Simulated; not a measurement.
## Sensitivity of the G0W0 gap of InS (Pnnm)

Aim: change settings of a G0W0 run on InS (Pnnm) and see what moves.

Calculated with an electronic-structure code; G0W0 on LDA, plane waves, PAW.

The database entry behind the starting cell differs from later determinations by our own check (old, unrefined inner coordinates), so it need not match the best structure at ambient conditions.

**1. Set-up**

It takes space group Pnnm (No. 58, orthorhombic). The conventional cell has a = 4.443 Å, b = 10.642 Å, c = 3.940 Å, α = 90.00°, β = 90.00°, γ = 90.00°. Nearest to In lie 3 S at 2.56 to 2.58 Å and 1 In at 2.80 Å. Nearest to S lie 3 In at 2.56 to 2.58 Å. Farther neighbours and most contacts between anions are not listed.

The cell and positions come from the Crystallography Open Database and are kept as given unless a step says otherwise. The default PAW set here is soft_2. Its files were made with PBE.

**2. The base run: 4×2×4 mesh, 474 empty bands, screening to 108 eV**

G0W0 replaces the xc potential by the self-energy, built once from these orbitals. Only a window of levels is corrected, while the sums run over the empty bands that the input names.

Input file input.yaml:

```yaml
crystal:
  lattice:
    - [4.443, 0.0, 0.0]
    - [0.0, 10.642, 0.0]
    - [0.0, 0.0, 3.94]
  atoms:
    - { symbol: In, position: [0.125, 0.121, 0.0] }
    - { symbol: In, position: [0.875, 0.879, 0.0] }
    - { symbol: In, position: [0.625, 0.379, 0.5] }
    - { symbol: In, position: [0.375, 0.621, 0.5] }
    - { symbol: S, position: [0.995, 0.355, 0.0] }
    - { symbol: S, position: [0.005, 0.645, 0.0] }
    - { symbol: S, position: [0.495, 0.145, 0.5] }
    - { symbol: S, position: [0.505, 0.855, 0.5] }
kpoints:
  mp_grid: { grid: [4, 2, 4] }
hamiltonian:
  xc: lda
scf:
  occupations: { method: fixed }
gw:
  n_empty_bands: 474
  ecut_chi: 108
  qp_bands: [v2, c2]
  qp_kpoints: band_edges
  screening: { model: contour_deformation }
```

Started as:

```bash
$ dft run input.yaml --threads 3 --pin off --max-ram 92160MiB --backend cuda --events-out ev --progress --plain --runs-dir out --devices 1 --max-vram 13GiB  # rebuilt from the run's record
```

Numbers of over 12 decimals in the logs are rounded to 6 here.

The program printed:

```text
GPUs: using 1 of 1 available (devices: 1).
Engine: dft, x86_64-unknown-linux-gnu
Pseudopotentials: kind: paw
Pseudopotential: In, paw, valence charge 13, recommended cutoff 420 eV (normal), In.paw
Pseudopotential: S, paw, valence charge 6, recommended cutoff 420 eV (normal), S.paw
Functional definition: SPW92
  exchange = slater_x
  correlation = pw_c
device memory: the entry about to start is reckoned to put 2.4 GiB on a device that reports 43.6 GiB free (of which the cap on the GPU budget leaves the run 13.0 GiB)
GPU FFT provider: cuFFT
GPU libraries: cuBLAS 13.8.2, cuFFT 12.4.0, cuSOLVER 12.3.4
Crystal: 8 atoms, lattice volume = 186.293 Å³
Basis set: ecut = 420 eV, 3645 PW (Γ)
Bands: 46, of which v1, the nominal top of the filled ones, is band 38 counted from 1 (37 counted from 0)
Symmetry: 8 space group operations
Space group: Pnnm (ITA 58), of the structure as read, at distance tolerance 5.7e-5 Å
k-points: 18 of 32
Non-local potential: In, projectors of the file, l = 0: 2, l = 1: 2, l = 2: 2, l = 3: 2
Non-local potential: S, projectors of the file, l = 0: 2, l = 1: 2, l = 2: 2
PAW form: soft (Blöchl's): semilocal exchange-correlation on the pseudo side does not see the compensation charge
PAW frozen core: In, regenerated for the run's functional, and the local potential with it (the file was generated under x = pbe(κ = 0.804, μ = 0.219515), c = pbe(β = 0.066725))
PAW frozen core: S, regenerated for the run's functional, and the local potential with it (the file was generated under x = pbe(κ = 0.804, μ = 0.219515), c = pbe(β = 0.066725))
PAW one-centre angular grid: In, 590 points (default); XC on 64 Gauss nodes
PAW one-centre angular grid: S, 110 points (default); XC on 64 Gauss nodes
Initial density: superposition of atomic densities (neutral atoms: chi_scale 0, normalization atom), corrected by the library's trained network
Initial wavefunctions: pseudopotential atomic-orbital guess
GPU buffer pool allocated for 58320 grid points (all kernels)
GPU transforms: local potential and band sums: pruned to the plane-wave sphere, on 30×72×27
Functional: x = slater, c = lda
SCF iter   1: F=—  HF=-25311.024511 eV  |F-HF|=—  |Δ(HF+E_count)|=         —  Δρ=9.36e-3  dr2=2.11e-1  ethr=1.77e-3  ⟨swp⟩=5.0  Hψ=2647  notcnv=0  defer=105
preconditioner: auto → Resta (q_TF=auto, 2.350 Å⁻¹)  ε∞=4.2  [insulator: Δε(μ)=0.980 eV  Ē_g=13.242 eV  n_scr=42 (ndim 8)  ℏωp=23.7 eV  f_vac=0.000  ε∞_Penn≈4.2]
SCF iter   2: F=—  HF=-25310.968185 eV  |F-HF|=—  |Δ(HF+E_count)|=   5.63e-2  Δρ=3.73e-3  dr2=2.60e-2  ethr=2.78e-4  ⟨swp⟩=2.9  Hψ=1211  notcnv=0  defer=108
SCF iter   3: F=—  HF=-25310.959909 eV  |F-HF|=—  |Δ(HF+E_count)|=   8.28e-3  Δρ=8.38e-4  dr2=1.20e-3  ethr=3.42e-5  ⟨swp⟩=3.0  Hψ=1493  notcnv=0  defer=108
[...]
k-point 0: bands = [... 34 lower, 5.6699, 6.1617, 6.2842, 6.5082, 8.6197, 9.7728, 10.5292, 10.8025, ... 4 higher]
  k-point 1: bands = [... 34 lower, 5.9933, 6.2324, 6.2937, 6.4848, 9.6354, 9.8627, 10.0691, 10.8244, ... 4 higher]
  k-point 2: bands = [... 34 lower, 6.3613, 6.3613, 6.5656, 6.5656, 9.3292, 9.3292, 10.1881, 10.1881, ... 4 higher]
  k-point 17: bands = [... 34 lower, 4.7072, 4.7072, 6.4602, 6.4602, 8.3556, 8.3556, 11.4081, 11.4081, ... 4 higher]
--- G₀W₀: contour deformation, 7 samples at zero and on the imaginary axis and 1 off it, 32 q-points, 474 empty bands' worth ---
  eigenvalues of the whole cell's RPA ε∞ on this k-mesh (on a slab, of 1 + 4πα/V) = 9.0722, 9.3618, 16.2015; static W/v taken at q = 0 is 0.091618
  band pass: the eigensolver left bands unlocked in 1 slot; of largest residual, k=3: 1 band unlocked, the lowest band 516 (counted from 1), max residual 6.76e-5 eV over all its bands; `*` marks the rows of those k-points, and any row can be off: every row's sums read bands of every k-point
  gw.qp_kpoints: band_edges: 11 of 18 stored k-points solved, in 1 pass; an edge of the gap read off the rows below is read off those points alone
    valence top: of the k-points left out ik 10 came nearest to being solved in a further pass, in band 38 (counted from 1, as in the quasiparticle table): it holds the edge there only if its correction is more favourable than any solved in that band by at least 0.678 eV; those differ by 0.134 eV
    conduction bottom: of the k-points left out ik 11 came nearest to being solved in a further pass, in band 39 (counted from 1, as in the quasiparticle table): it holds the edge there only if its correction is more favourable than any solved in that band by at least 0.400 eV; those differ by 0.244 eV
    ik  band        ε_KS         Σx   Σc(E_QP)       V_xc       Z   E_QP_lin       E_QP  E_QP is
     0    37      6.2842   -18.4005     2.2256   -15.8888  0.7289     5.9964     5.9981  root
     0    38      6.5082   -16.4076     1.2833   -14.9513  0.7391     6.3346     6.3352  root
     0    39      8.6197   -11.7141    -3.2075   -15.3532  0.7657     9.0535     9.0514  root
     0    40      9.7728   -11.8542    -3.7194   -16.0169  0.7380    10.2207    10.2160  root
     2    37      6.5656   -15.4050     1.0928   -14.0705  0.7576     6.3229     6.3239  root
     2    38      6.5656   -15.4050     1.0928   -14.0705  0.7576     6.3229     6.3239  root
     2    39      9.3292    -7.9745    -3.6862   -11.9677  0.7791     9.6378     9.6363  root
     2    40      9.3292    -7.9745    -3.6862   -11.9677  0.7791     9.6378     9.6363  root
     3    37      6.3596   -15.8353     1.4186   -14.1927  0.7402     6.1346     6.1356  root *
     3    38      6.3596   -15.8353     1.4186   -14.1927  0.7402     6.1346     6.1356  root *
     3    39      8.4094   -11.4895    -3.1137   -15.0043  0.7622     8.8123     8.8105  root *
     3    40      8.4094   -11.4895    -3.1137   -15.0043  0.7622     8.8123     8.8105  root *
[...]
17    37      6.4602   -16.7579     1.7052   -14.7693  0.7392     6.1751     6.1768  root
    17    38      6.4602   -16.7579     1.7052   -14.7693  0.7392     6.1751     6.1768  root
    17    39      8.3556   -10.4673    -3.5395   -14.4998  0.7706     8.8518     8.8487  root
    17    40      8.3556   -10.4673    -3.5395   -14.4998  0.7706     8.8518     8.8487  root
[key lines of the parts left out:]
SCF converged after 7 iterations
Free energy (F): -25310.959558 eV
Fermi energy:    7.329736 eV
```

Wall time 28 s (1 × NVIDIA H100 80GB HBM3 (shared by 6 runs) with 3 threads of AMD EPYC 7R13 (Zen 3), shared host); peak memory 2.3 GiB.

Numbers from this step:

```
bands summed                                 : 512
RPA ε∞ on this mesh (eigenvalues)            : 9.072, 9.362, 16.20
plane waves in the screening matrix          : 475
q-points in the mesh                         : 32
G0W0 gap on the mesh                         : 1.680 eV
k of the valence top                         : -0.5, -0.5, 0
k of the conduction bottom                   : 0, -0.5, 0
starting gap on the mesh                     : 1.026 eV
Z at the valence top                         : 0.7504
Z at the conduction bottom                   : 0.7622
least direct G0W0 gap on the computed points : 2.474 eV
```

The gap on the mesh goes from 1.03 eV to 1.68 eV, a correction of +0.65 eV, though a band edge has moved to another state.

**3. Variant: all filled levels at the zone centre**

Edit input.yaml of step 2 so:

```diff
@@ -21,6 +21,6 @@
 gw:
-  n_empty_bands: 474
-  ecut_chi: 108
-  qp_bands: [v2, c2]
-  qp_kpoints: band_edges
+  n_empty_bands: 423
+  ecut_chi: 100
+  qp_bands: [lowest, c2]
+  qp_kpoints: [[0, 0, 0]]
   screening: { model: contour_deformation }
```

The program printed:

```text
GPUs: using 1 of 1 available (devices: 1).
[...]
GPU FFT provider: cuFFT
GPU libraries: cuBLAS 13.8.2, cuFFT 12.4.0, cuSOLVER 12.3.4
Crystal: 8 atoms, lattice volume = 186.293 Å³
Basis set: ecut = 420 eV, 3645 PW (Γ)
Bands: 46, of which v1, the nominal top of the filled ones, is band 38 counted from 1 (37 counted from 0)
[... 1 set-up line as in the run before ...]
[...]
k-points: 18 of 32
[...]
GPU buffer pool allocated for 58320 grid points (all kernels)
[...]
SCF iter   1: F=—  HF=-25311.024511 eV  |F-HF|=—  |Δ(HF+E_count)|=         —  Δρ=9.36e-3  dr2=2.11e-1  ethr=1.77e-3  ⟨swp⟩=5.0  Hψ=2647  notcnv=0  defer=105
[...]
SCF iter   7: F=-25310.959558 eV  HF=-25310.959558 eV  |F-HF|=3.86e-9  |Δ(HF+E_count)|=   3.99e-8  Δρ=2.13e-6  dr2=8.96e-9  ethr=1.32e-10  ⟨swp⟩=9.7  Hψ=2969  notcnv=0
SCF 1 converged in 7 iterations: F = -25310.959558 eV  dr2 = 8.96e-9
[...]
NSCF: frozen V_eff on 18 k-points
[...]
G₀W₀ screening: q 1/18
[... further progress lines ...]
SCF converged after 7 iterations
Free energy (F): -25310.959558 eV
[...]
Internal energy: -25310.959558 eV  (E = F + TS)
E sigma→0 (E₀):  -25310.959558 eV
Fermi energy:    7.329736 eV
[...]
--- Band table (eV; the first three rows and the last of 18) ---
  k-point 0: bands = [... 34 lower, 5.6699, 6.1617, 6.2842, 6.5082, 8.6197, 9.7728, 10.5292, 10.8025, ... 4 higher]
  k-point 1: bands = [... 34 lower, 5.9933, 6.2324, 6.2937, 6.4848, 9.6354, 9.8627, 10.0691, 10.8244, ... 4 higher]
[...]
0     4     -6.6913   -41.1339     6.9660   -32.5874  0.6929    -8.4258    -8.2718  root ?
     0     5     -6.6669   -41.5590     6.9617   -32.9683  0.6980    -8.4435    -8.2959  root ?
     0     6     -6.6592   -41.5637     6.9532   -32.9863  0.6979    -8.4346    -8.2834  root ?
     0     7     -6.6443   -41.6720     6.9528   -33.0788  0.6989    -8.4296    -8.2848  root ?
     0     8     -6.6146   -41.7425     6.9378   -33.1511  0.6999    -8.4149    -8.2681  root ?
     0     9     -6.6035   -41.5527     6.8999   -33.0215  0.6978    -8.4053    -8.2348  root ?
     0    10     -6.5985   -41.5831     6.9005   -33.0475  0.6983    -8.4000    -8.2336  root ?
[...]
0    19     -6.3657   -41.7538     6.8521   -33.2578  0.7057    -8.1561    -8.0095  root ?
     0    20     -6.3006   -41.7575     6.8605   -33.2593  0.7052    -8.0727    -7.9382  root ?
     0    21     -5.9264   -23.7712     7.8956   -15.9059  0.5691    -5.8960    -5.8961  root ?
     0    22     -5.4270   -23.8816     7.6619   -16.2103  0.5830    -5.4365    -5.4365  root ?
     0    23     -4.4299   -26.9301     7.2182   -19.4154  0.6310    -4.7305    -4.7265  root
     0    24     -3.6425   -27.5552     6.9673   -20.2943  0.6502    -3.9397    -3.9360  root
     0    25      1.6722   -18.0369     3.4550   -14.3826  0.7004     1.4730     1.4729  root
     0    26      2.7754   -16.6053     3.5000   -12.8646  0.6615     2.5330     2.5347  root
     0    27      2.9500   -17.8916     2.9668   -14.7429  0.7061     2.7672     2.7681  root
     0    28      3.6248   -17.0456     2.2268   -14.6670  0.7338     3.4726     3.4730  root
[...]
0    37      6.2842   -18.4005     2.2625   -15.8888  0.7293     6.0337     6.0351  root
     0    38      6.5082   -16.4076     1.3161   -14.9513  0.7395     6.3676     6.3680  root
     0    39      8.6197   -11.7141    -3.1728   -15.3532  0.7661     9.0886     9.0861  root
     0    40      9.7728   -11.8542    -3.6820   -16.0169  0.7384    10.2591    10.2534  root
```

Wall time 30 s (1 × NVIDIA H100 80GB HBM3 (shared by 6 runs) with 3 threads); peak memory 1.8 GiB.

Absolute levels on the run's own zero. QP, by row:

```csv
k index,band,KS (eV),Sigma_x (eV),Sigma_c (eV),Vxc (eV),Z,QP linearised (eV),QP (eV),source,doubts
0,1,-7.084,-38.78,7.333,-30.15,0.6637,-8.46,-8.38,root,
0,2,-7.008,-38.88,7.31,-30.25,0.6661,-8.403,-8.325,root,
0,3,-6.854,-41.21,7.025,-32.61,0.6925,-8.585,-8.433,root,energies_apart
0,4,-6.691,-41.13,6.966,-32.59,0.6929,-8.426,-8.272,root,energies_apart
0,5,-6.667,-41.56,6.962,-32.97,0.698,-8.444,-8.296,root,energies_apart
0,6,-6.659,-41.56,6.953,-32.99,0.6979,-8.435,-8.283,root,energies_apart
0,7,-6.644,-41.67,6.953,-33.08,0.6989,-8.43,-8.285,root,energies_apart
0,8,-6.615,-41.74,6.938,-33.15,0.6999,-8.415,-8.268,root,energies_apart
0,9,-6.604,-41.55,6.9,-33.02,0.6978,-8.405,-8.235,root,energies_apart
0,10,-6.598,-41.58,6.901,-33.05,0.6983,-8.4,-8.234,root,energies_apart
0,11,-6.584,-41.86,6.929,-33.27,0.6999,-8.389,-8.244,root,energies_apart
0,12,-6.574,-41.56,6.905,-33.02,0.6977,-8.365,-8.205,root,energies_apart
0,13,-6.556,-41.43,6.907,-32.92,0.6966,-8.32,-8.166,root,energies_apart
0,14,-6.546,-41.83,6.9,-33.29,0.7007,-8.355,-8.19,root,energies_apart
0,15,-6.545,-41.89,6.896,-33.33,0.7011,-8.362,-8.204,root,energies_apart
0,16,-6.436,-41.52,6.91,-33,0.699,-8.176,-8.047,root,energies_apart
0,17,-6.424,-41.98,6.849,-33.48,0.7036,-8.236,-8.079,root,energies_apart
0,18,-6.372,-42.2,6.843,-33.69,0.7045,-8.194,-8.037,root,energies_apart
0,19,-6.366,-41.75,6.852,-33.26,0.7057,-8.156,-8.009,root,energies_apart
0,20,-6.301,-41.76,6.861,-33.26,0.7052,-8.073,-7.938,root,energies_apart
0,21,-5.926,-23.77,7.896,-15.91,0.5691,-5.896,-5.896,root,z_under_floor
0,22,-5.427,-23.88,7.662,-16.21,0.583,-5.436,-5.436,root,z_under_floor
0,23,-4.43,-26.93,7.218,-19.42,0.631,-4.731,-4.726,root,
0,24,-3.643,-27.56,6.967,-20.29,0.6502,-3.94,-3.936,root,
0,25,1.672,-18.04,3.455,-14.38,0.7004,1.473,1.473,root,
0,26,2.775,-16.61,3.5,-12.86,0.6615,2.533,2.535,root,
0,27,2.95,-17.89,2.967,-14.74,0.7061,2.767,2.768,root,
0,28,3.625,-17.05,2.227,-14.67,0.7338,3.473,3.473,root,
0,29,4.517,-17.02,2.904,-13.84,0.6883,4.239,4.24,root,
0,30,4.598,-17.53,2.832,-14.4,0.6952,4.306,4.309,root,
0,31,4.623,-17.31,2.19,-14.95,0.7001,4.447,4.448,root,
0,32,5.082,-17.69,2.565,-14.88,0.7041,4.837,4.839,root,
0,33,5.114,-16.15,2.337,-13.58,0.6998,4.883,4.885,root,
0,34,5.123,-17.93,2.647,-14.99,0.7102,4.829,4.832,root,
0,35,5.67,-17.96,2.455,-15.22,0.7199,5.39,5.392,root,
0,36,6.162,-17.62,2.235,-15.12,0.7233,5.899,5.9,root,
0,37,6.284,-18.4,2.263,-15.89,0.7293,6.034,6.035,root,
0,38,6.508,-16.41,1.316,-14.95,0.7395,6.368,6.368,root,
0,39,8.62,-11.71,-3.173,-15.35,0.7661,9.089,9.086,root,
0,40,9.773,-11.85,-3.682,-16.02,0.7384,10.26,10.25,root,
```

Against the base:

```csv
setting,base,variant
empty bands,474,423
screening cutoff (eV),108,100
levels asked,v2 to c2,lowest to c2
points asked,band edges,"[[0, 0, 0]]"
```

**4. Variant: coarser q mesh**

Edit input.yaml of step 3 so:

```diff
@@ -23,4 +23,5 @@
   ecut_chi: 100
-  qp_bands: [lowest, c2]
-  qp_kpoints: [[0, 0, 0]]
+  qp_bands: [v2, c2]
+  qp_kpoints: band_edges
   screening: { model: contour_deformation }
+  q_mesh: [2, 1, 2]
```

The program printed:

```text
GPUs: using 1 of 1 available (devices: 1).
[...]
GPU FFT provider: cuFFT
GPU libraries: cuBLAS 13.8.2, cuFFT 12.4.0, cuSOLVER 12.3.4
Crystal: 8 atoms, lattice volume = 186.293 Å³
Basis set: ecut = 420 eV, 3645 PW (Γ)
Bands: 46, of which v1, the nominal top of the filled ones, is band 38 counted from 1 (37 counted from 0)
[... 1 set-up line as in the run before ...]
[...]
k-points: 18 of 32
[...]
GPU buffer pool allocated for 58320 grid points (all kernels)
[...]
SCF iter   1: F=—  HF=-25311.024511 eV  |F-HF|=—  |Δ(HF+E_count)|=         —  Δρ=9.36e-3  dr2=2.11e-1  ethr=1.77e-3  ⟨swp⟩=5.0  Hψ=2647  notcnv=0  defer=105
[...]
SCF iter   7: F=-25310.959558 eV  HF=-25310.959558 eV  |F-HF|=3.86e-9  |Δ(HF+E_count)|=   3.99e-8  Δρ=2.13e-6  dr2=8.96e-9  ethr=1.32e-10  ⟨swp⟩=9.7  Hψ=2969  notcnv=0
SCF 1 converged in 7 iterations: F = -25310.959558 eV  dr2 = 8.96e-9
[...]
G₀W₀ screening: q 1/4
[... further progress lines ...]
SCF converged after 7 iterations
Free energy (F): -25310.959558 eV
[...]
Internal energy: -25310.959558 eV  (E = F + TS)
E sigma→0 (E₀):  -25310.959558 eV
Fermi energy:    7.329736 eV
[...]
--- Band table (eV; the first three rows and the last of 18) ---
  k-point 0: bands = [... 34 lower, 5.6699, 6.1617, 6.2842, 6.5082, 8.6197, 9.7728, 10.5292, 10.8025, ... 4 higher]
  k-point 1: bands = [... 34 lower, 5.9933, 6.2324, 6.2937, 6.4848, 9.6354, 9.8627, 10.0691, 10.8244, ... 4 higher]
  k-point 2: bands = [... 34 lower, 6.3613, 6.3613, 6.5656, 6.5656, 9.3292, 9.3292, 10.1881, 10.1881, ... 4 higher]
  k-point 17: bands = [... 34 lower, 4.7072, 4.7072, 6.4602, 6.4602, 8.3556, 8.3556, 11.4081, 11.4081, ... 4 higher]
[...]
0    37      6.2842   -19.0131     2.8106   -15.8888  0.7186     5.9679     5.9705  root
     0    38      6.5082   -16.7122     1.6276   -14.9513  0.7342     6.3745     6.3749  root
     0    39      8.6197   -11.1083    -3.7726   -15.3532  0.7541     9.0959     9.0921  root
     0    40      9.7728   -11.6907    -3.8310   -16.0169  0.7396    10.2738    10.2680  root
     2    37      6.5656   -15.8393     1.5406   -14.0705  0.7478     6.3364     6.3375  root
     2    38      6.5656   -15.8393     1.5406   -14.0705  0.7478     6.3364     6.3375  root
     2    39      9.3292    -7.6224    -4.0402   -11.9677  0.7660     9.6362     9.6343  root
     2    40      9.3292    -7.6224    -4.0402   -11.9677  0.7660     9.6362     9.6343  root
[...]
17    37      6.4602   -17.1997     2.1630   -14.7693  0.7309     6.1910     6.1927  root
    17    38      6.4602   -17.1997     2.1630   -14.7693  0.7309     6.1910     6.1927  root
    17    39      8.3556   -10.0074    -3.9772   -14.4998  0.7576     8.8758     8.8708  root
    17    40      8.3556   -10.0074    -3.9772   -14.4998  0.7576     8.8758     8.8708  root
```

The job ended after 17 s (1 × NVIDIA H100 80GB HBM3 (shared by 6 runs) with 3 threads; peak memory 1.8 GiB; 27 s of CPU time).

Against the base:

| setting | base | variant |
| --- | --- | --- |
| empty bands | 474 | 423 |
| screening cutoff (eV) | 108 | 100 |
| q mesh | - | [2, 1, 2] |

```
                                    quantity  variant   base
                    starting gap on the mesh    1.026  1.026
                        G0W0 gap on the mesh    1.718  1.680
least direct G0W0 gap on the computed points    2.495  2.474
                        Z at the valence top    0.741  0.750
                  Z at the conduction bottom    0.758  0.762
```

**5. Outcome**

```yaml
base: 1.68 eV, 28 s
all_filled_levels_at_the_zone_centre: direct gap at the listed points 2.72 eV, 30 s
coarser_q_mesh: 1.72 eV, 17 s
```

All filled levels at the zone centre: only the listed points were computed; the least direct gap there is 2.72 eV, with empty bands, screening cutoff, levels asked and points asked changed against the base. Coarser q mesh: the gap moves by +0.04 eV; such settings are too crude to quote. The variant differs from the base in empty bands, screening cutoff and q mesh together, so the change can't be laid to one of them. All runs here use a coarse mesh and modest cutoffs; they test settings and are not final values. The 4×2×4 mesh is coarse for this cell (its supercell is 16 Å along the shortest edge). The RPA ε∞ on it, from the LDA start, is 9.07, 9.36 and 16.20; such meshes misread the long-range screening, most where the gap is narrow. The many-body steps are scalar-relativistic: spin-orbit coupling is not in them.

[Paths, hosts, dates, memory and timing lines, banners, echoed tables and standing remarks are left out of the program output.]

[Logs are printed without paths, hosts, clocks, repeated set-up lines and the standing remarks that a program may print on its own settings, such as how far it seeks lower states.]

[Runs of the session that timed out or met a known fault of the program may be left out.]

[Cells called generated may have been cut or substituted from an entry of the Crystallography Open Database or the Materials Project.]

[Hosts, paths, dates, database ids (printed as entryN), source tags and the programs' standing remarks are cut or masked in the printed files.]
